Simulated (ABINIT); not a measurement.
**BAs (F-43m): G0W0 in ABINIT against the exchange cutoff**

Aim: move the exchange cutoff of a G0W0 run on BAs (F-43m) over a wide range.

Calculated with ABINIT 10.8.3; PBE and many-body steps on it, plane waves.

## Step 1: Starting point

The structure is cubic, space group F-43m (No. 216). The conventional cell has a = 4.777 Å, b = 4.777 Å, c = 4.777 Å, α = 90.00°, β = 90.00°, γ = 90.00°. Nearest to B lie 4 As at 2.07 Å. Nearest to As lie 4 B at 2.07 Å. Farther neighbours are not listed.

The cell and positions come from the Crystallography Open Database and are kept as given unless a step says otherwise.

## Step 2: Screening, 6×6×6 mesh, 70 bands, screening to 195.9 eV

This step: ABINIT 10.8.3; RPA screening on PBE, plane waves, norm-conserving pseudopotentials.

The RPA dielectric matrix is built and inverted for each q.

File run.abi:

```
acell 3*1.0 Angstrom
rprim 
  -0.000000000000 2.388500000000 2.388500000000
  2.388500000000 -0.000000000000 2.388500000000
  2.388500000000 2.388500000000 -0.000000000000
ntypat 2
znucl 5 33
natom 2
typat 1 2
xred 
  0.000000000000 0.000000000000 0.000000000000
  0.250000000000 0.250000000000 0.250000000000
pp_dirpath "pseudos"
pseudos "B.upf, As.upf"
ecut 38
ngkpt 6 6 6
nshiftk 1
shiftk 0 0 0
kptopt 1
chksymbreak 0
istwfk *1
occopt 1
irdwfk 1
optdriver 3
nband 70
ecuteps 7.2
inclvkb 2
awtr 1
symchi 1
indata_prefix "in"
outdata_prefix "out"
tmpdata_prefix "tmp"
```

Command:

```bash
$ OMP_NUM_THREADS=1 mpirun -n 8 abinit run.abi > log
```

What it wrote:

```text
.Version 10.8.3 of ABINIT. v10.8.2 released Aug 2026.

 Symmetries : space group F-4 3 m (#216); Bravais cF (face-center cubic)
[... echo of the input left out ...]
== DATASET  1 ==================================================================
-   mpi_nproc: 8, omp_nthreads: 1 (-1 if OMP is not activated)

--- !DatasetInfo
iteration_state: {dtset: 1, }
dimensions: {natom: 2, nkpt: 16, mband: 70, nsppol: 1, nspinor: 1, nspden: 1, mpw: 2085, }
cutoff_energies: {ecut:  38.0, pawecutdg:  -1.0, }
electrons: {nelect:   1.80000000E+01, charge:   0.00000000E+00, occopt:   1.00000000E+00, tsmear:   1.00000000E-02, }

 SCREENING: Calculation of the susceptibility and dielectric matrices

 Based on a program developped by R.W. Godby, V. Olevano, G. Onida, and L. Reining.
 Incorporated in ABINIT by V. Olevano, G.-M. Rignanese, and M. Torrent.
.Using double precision arithmetic ; gwpc =  8

[... cell and pseudopotentials left out ...]
--------------------------------------------------------------------------------

 ==== K-mesh for the wavefunctions ====
 Number of points in the irreducible wedge :    16
[... list of points left out ...]
 Together with 24 symmetry operations and time-reversal symmetry
 yields   216 points in the full Brillouin Zone.

 ==== Q-mesh for the screening function ====
 Number of points in the irreducible wedge :    16
[... list of points left out ...]
 Together with 24 symmetry operations and time-reversal symmetry
 yields   216 points in the full Brillouin Zone.

 setmesh: FFT mesh size selected  =    25x   25x   25
          total number of points  =        15625

 vcoul_init : cutoff-mode = AUXILIARY_FUNCTION
 q-points for optical limit:   1
     1)      0.000010    0.000020    0.000030

- screening: taking advantage of time-reversal symmetry
- Maximum band index for partially occupied states nbvw = 9
- Remaining bands to be divided among processors   nbcw = 61
- Number of bands treated by each node ~7

 Number of electrons calculated from density =   18.0000; Expected =   18.0000
 average of density, n =  0.097875
 r_s =    1.3461
 omega_plasma =   30.1780 [eV]

 calculating chi0 at frequencies [eV] :
  1    0.000000E+00    0.000000E+00
  2    0.000000E+00    3.017802E+01

--------------------------------------------------------------------------------
  q-point number  1        q = ( 0.000000, 0.000000, 0.000000) [r.l.u.]
--------------------------------------------------------------------------------
[... chi0 elements left out ...]
 For q-point:  0.000010 0.000020 0.000030
  dielectric constant =  10.4619
  dielectric constant without local fields =  11.4668

  Average fulfillment of the sum rule on Im[epsilon] for q-point    1 :     59.75  [%]
[... wings left out ...]
  q-point number  2        q = ( 0.166667, 0.000000, 0.000000) [r.l.u.]
--------------------------------------------------------------------------------
[... chi0 elements left out ...]
  Average fulfillment of the sum rule on Im[epsilon] for q-point    2 :     77.44  [%]

 [... 14 further q-points ...]
```

Wall time 21 s (8 MPI ranks of AMD EPYC 7B13 (Zen 3), shared host); peak memory 1.3 GiB.

This step gave:

```
ε∞ with local fields, on this mesh, along the program's q direction : 10.46
the same without local fields                                       : 11.47
plasma frequency                                                    : 30.18 eV
plane waves in the screening matrix                                 : 169
```

Local fields lower ε∞ by 9 %.

## Step 3: 3.8 Ha

This step: G0W0 on PBE, plane waves, norm-conserving pseudopotentials.

Changes to run.abi since step 2:

```diff
@@ -23,8 +23,17 @@
 irdwfk 1
-optdriver 3
+optdriver 4
 nband 70
+gwcalctyp 0
+ecutsigx 3.8
+symsigma 1
+nkptgw 2
+kptgw 
+  0.0000000000 0.0000000000 0.0000000000
+  0.3333333333 0.3333333333 0.0000000000
+bdgw 
+  7 12
+  8 11
 ecuteps 7.2
-inclvkb 2
-awtr 1
-symchi 1
+irdscr 1
+ppmodel 1
 indata_prefix "in"
```

What it wrote:

```text
.Version 10.8.3 of ABINIT. v10.8.2 released Aug 2026.

 Symmetries : space group F-4 3 m (#216); Bravais cF (face-center cubic)
[... echo of the input left out ...]
== DATASET  1 ==================================================================
-   mpi_nproc: 8, omp_nthreads: 1 (-1 if OMP is not activated)

--- !DatasetInfo
iteration_state: {dtset: 1, }
dimensions: {natom: 2, nkpt: 16, mband: 70, nsppol: 1, nspinor: 1, nspden: 1, mpw: 2085, }
cutoff_energies: {ecut:  38.0, pawecutdg:  -1.0, }
electrons: {nelect:   1.80000000E+01, charge:   0.00000000E+00, occopt:   1.00000000E+00, tsmear:   1.00000000E-02, }

 SIGMA: Calculation of the GW corrections

 Based on a program developped by R.W. Godby, V. Olevano, G. Onida, and L. Reining.
 Incorporated in ABINIT by V. Olevano, G.-M. Rignanese, and M. Torrent.
.Using double precision arithmetic ; gwpc =  8

[... cell and pseudopotentials left out ...]
--------------------------------------------------------------------------------

 ==== K-mesh for the wavefunctions ====
 Number of points in the irreducible wedge :    16
[... list of points left out ...]
 Together with 24 symmetry operations and time-reversal symmetry
 yields   216 points in the full Brillouin Zone.

 ==== Q-mesh for screening function ====
 Number of points in the irreducible wedge :    16
[... list of points left out ...]
 Together with 24 symmetry operations and time-reversal symmetry
 yields   216 points in the full Brillouin Zone.

 vcoul_init : cutoff-mode = AUXILIARY_FUNCTION
 q-points for optical limit:   1
     1)      0.000010    0.000020    0.000030
 setmesh: FFT mesh size selected  =    24x   24x   24
          total number of points  =        13824

 Number of electrons calculated from density =   18.0000; Expected =   18.0000
 average of density, n =  0.097875
 r_s =    1.3461
 omega_plasma =   30.1780 [eV]

 === KS Band Gaps ===
  >>>> For spin  1
   Minimum direct gap =   3.2922 [eV], located at k-point      :   0.0000  0.0000  0.0000
   Fundamental gap    =   1.2941 [eV], Top of valence bands at :   0.0000  0.0000  0.0000
                                       Bottom of conduction at :   0.3333  0.3333  0.0000
 SIGMA fundamental parameters:
 PLASMON POLE MODEL  1
 number of plane-waves for SigmaX                   59
 number of plane-waves for SigmaC and W             59
 number of plane-waves for wavefunctions          2085
 number of bands                                    70
 number of independent spin polarizations            1
 number of spinorial components                      1
 number of k-points in IBZ                          16
 number of q-points in IBZ                          16
 number of symmetry operations                      24
 number of k-points in BZ                          216
 number of q-points in BZ                          216
 number of frequencies for dSigma/dE                 9
 frequency step for dSigma/dE [eV]                0.25
 number of omega for Sigma on real axis              0
 max omega for Sigma on real axis  [eV]           0.00
 zcut for avoiding poles [eV]                     0.10

 EPSILON^-1 parameters (SCR file):
 dimension of the eps^-1 matrix on file            169
 dimension of the eps^-1 matrix used                59
 number of plane-waves for wavefunctions          2085
 number of bands                                    70
 number of q-points in IBZ                          16
 number of frequencies                               2
 number of real frequencies                          1
 number of imag frequencies                          1

 matrix elements of self-energy operator (all in [eV])

 Perturbative Calculation

--- !SelfEnergy_ee
iteration_state: {dtset: 1, }
kpoint     : [   0.000,    0.000,    0.000, ]
spin       : 1
KS_gap     :    3.292
QP_gap     :    4.044
Delta_QP_KS:    0.752
data: !SigmaeeData |
     Band     E0 <VxcDFT>   SigX SigC(E0)      Z dSigC/dE  Sig(E)    E-E0       E
        7   6.564 -13.701 -14.945   1.070   0.807  -0.239 -13.842  -0.141   6.424
        8   6.564 -13.701 -14.945   1.070   0.807  -0.239 -13.842  -0.141   6.424
        9   6.564 -13.701 -14.945   1.070   0.807  -0.239 -13.842  -0.141   6.424
       10   9.857 -12.550  -7.806  -3.988   0.809  -0.237 -11.939   0.611  10.468
       11   9.857 -12.550  -7.806  -3.988   0.809  -0.237 -11.939   0.611  10.468
       12   9.857 -12.550  -7.806  -3.988   0.809  -0.237 -11.939   0.611  10.468

--- !SelfEnergy_ee
iteration_state: {dtset: 1, }
kpoint     : [   0.333,    0.333,    0.000, ]
spin       : 1
KS_gap     :    4.745
QP_gap     :    5.857
Delta_QP_KS:    1.112
data: !SigmaeeData |
     Band     E0 <VxcDFT>   SigX SigC(E0)      Z dSigC/dE  Sig(E)    E-E0       E
        8   3.114 -12.780 -15.693   2.238   0.793  -0.262 -13.315  -0.536   2.578
        9   3.114 -12.780 -15.693   2.238   0.793  -0.262 -13.315  -0.536   2.578
       10   7.859 -11.353  -6.787  -3.860   0.816  -0.226 -10.777   0.577   8.435
       11   9.721 -10.888  -5.663  -4.484   0.815  -0.227 -10.284   0.604  10.326

== END DATASET(S) ==============================================================
================================================================================

 -outvars: echo values of variables after computation  --------
           etotal      0.0000000000E+00
            nband          70
             nkpt          16
          spgroup         216
 [... the other variables as echoed above ...]

 Calculation completed.
```

It took 3.6 s on 8 MPI ranks; peak memory 0.94 GiB.

This step gave:

| Quantity | Value |
| --- | --- |
| G0W0 gap on the points computed | 2.011 eV |
| starting gap on the mesh | 1.294 eV |
| k of the valence top | 0, 0, 0 |
| k of the conduction bottom | 0.3333, 0.3333, 0 |
| Z at the valence top | 0.807 |
| Z at the conduction bottom | 0.816 |
| least direct G0W0 gap on the computed points | 4.044 eV |

## Step 4: 7.6 Ha

Changes to run.abi since step 3:

```diff
@@ -26,3 +26,3 @@
 gwcalctyp 0
-ecutsigx 3.8
+ecutsigx 7.6
 symsigma 1
```

What it wrote:

```text
.Version 10.8.3 of ABINIT. v10.8.2 released Aug 2026.

 Symmetries : space group F-4 3 m (#216); Bravais cF (face-center cubic)
[... echo of the input left out ...]
== DATASET  1 ==================================================================
-   mpi_nproc: 8, omp_nthreads: 1 (-1 if OMP is not activated)

--- !DatasetInfo
iteration_state: {dtset: 1, }
dimensions: {natom: 2, nkpt: 16, mband: 70, nsppol: 1, nspinor: 1, nspden: 1, mpw: 2085, }
cutoff_energies: {ecut:  38.0, pawecutdg:  -1.0, }
electrons: {nelect:   1.80000000E+01, charge:   0.00000000E+00, occopt:   1.00000000E+00, tsmear:   1.00000000E-02, }

 SIGMA: Calculation of the GW corrections

 Based on a program developped by R.W. Godby, V. Olevano, G. Onida, and L. Reining.
 Incorporated in ABINIT by V. Olevano, G.-M. Rignanese, and M. Torrent.
.Using double precision arithmetic ; gwpc =  8

[... cell and pseudopotentials left out ...]
--------------------------------------------------------------------------------

 ==== K-mesh for the wavefunctions ====
 Number of points in the irreducible wedge :    16
[... list of points left out ...]
 Together with 24 symmetry operations and time-reversal symmetry
 yields   216 points in the full Brillouin Zone.

 ==== Q-mesh for screening function ====
 Number of points in the irreducible wedge :    16
[... list of points left out ...]
 Together with 24 symmetry operations and time-reversal symmetry
 yields   216 points in the full Brillouin Zone.

 vcoul_init : cutoff-mode = AUXILIARY_FUNCTION
 q-points for optical limit:   1
     1)      0.000010    0.000020    0.000030
 setmesh: FFT mesh size selected  =    25x   25x   25
          total number of points  =        15625

 Number of electrons calculated from density =   18.0000; Expected =   18.0000
[...]
number of omega for Sigma on real axis              0
 max omega for Sigma on real axis  [eV]           0.00
 zcut for avoiding poles [eV]                     0.10

 EPSILON^-1 parameters (SCR file):
 dimension of the eps^-1 matrix on file            169
 dimension of the eps^-1 matrix used               169
 number of plane-waves for wavefunctions          2085
 number of bands                                    70
 number of q-points in IBZ                          16
 number of frequencies                               2
 number of real frequencies                          1
 number of imag frequencies                          1

 matrix elements of self-energy operator (all in [eV])

 Perturbative Calculation

--- !SelfEnergy_ee
iteration_state: {dtset: 1, }
kpoint     : [   0.000,    0.000,    0.000, ]
spin       : 1
KS_gap     :    3.292
QP_gap     :    4.095
Delta_QP_KS:    0.803
data: !SigmaeeData |
     Band     E0 <VxcDFT>   SigX SigC(E0)      Z dSigC/dE  Sig(E)    E-E0       E
        7   6.564 -13.701 -15.316   0.974   0.805  -0.242 -14.217  -0.516   6.049
        8   6.564 -13.701 -15.316   0.974   0.805  -0.242 -14.217  -0.516   6.049
        9   6.564 -13.701 -15.316   0.974   0.805  -0.242 -14.217  -0.516   6.049
[...]
--- !SelfEnergy_ee
iteration_state: {dtset: 1, }
kpoint     : [   0.333,    0.333,    0.000, ]
spin       : 1
KS_gap     :    4.745
QP_gap     :    5.884
Delta_QP_KS:    1.140
data: !SigmaeeData |
     Band     E0 <VxcDFT>   SigX SigC(E0)      Z dSigC/dE  Sig(E)    E-E0       E
[...]
10   7.859 -11.353  -7.085  -3.883   0.815  -0.227 -11.039   0.314   8.173
       11   9.721 -10.888  -5.943  -4.500   0.814  -0.228 -10.526   0.362  10.083

== END DATASET(S) ==============================================================
================================================================================

 -outvars: echo values of variables after computation  --------
           etotal      0.0000000000E+00
            nband          70
             nkpt          16
          spgroup         216
 [... the other variables as echoed above ...]

 Calculation completed.
```

Elapsed: 6.2 s, on 8 MPI ranks; peak memory 1.2 GiB; 48 s of CPU time.

This step gave:

* G0W0 gap on the points computed: 2.124 eV
* starting gap on the mesh: 1.294 eV
* k of the valence top: 0, 0, 0
* k of the conduction bottom: 0.3333, 0.3333, 0
* Z at the valence top: 0.805
* Z at the conduction bottom: 0.815
* least direct G0W0 gap on the computed points: 4.094 eV

[end of part 1 of 2]

[Paths, hosts, dates, memory and timing lines, banners, echoed tables and standing remarks are left out of the program output.]

[Logs are printed without paths, hosts, clocks, repeated set-up lines and the standing remarks that a program may print on its own settings, such as how far it seeks lower states.]

[Runs of the session that timed out or met a known fault of the program may be left out.]

[Hosts, paths, dates, database ids (printed as entryN), source tags and the programs' standing remarks are cut or masked in the printed files.]

[G0W0 gaps are taken among the corrected bands and points alone; a level outside them can change the order at an edge.]

[Where the unnamed code stands beside ABINIT at settings called matched, ABINIT's density can come from a denser mesh and the files from another edition; pairs whose starting gaps differed by over 0.03 eV were left out, so agreement reads better than it is.]
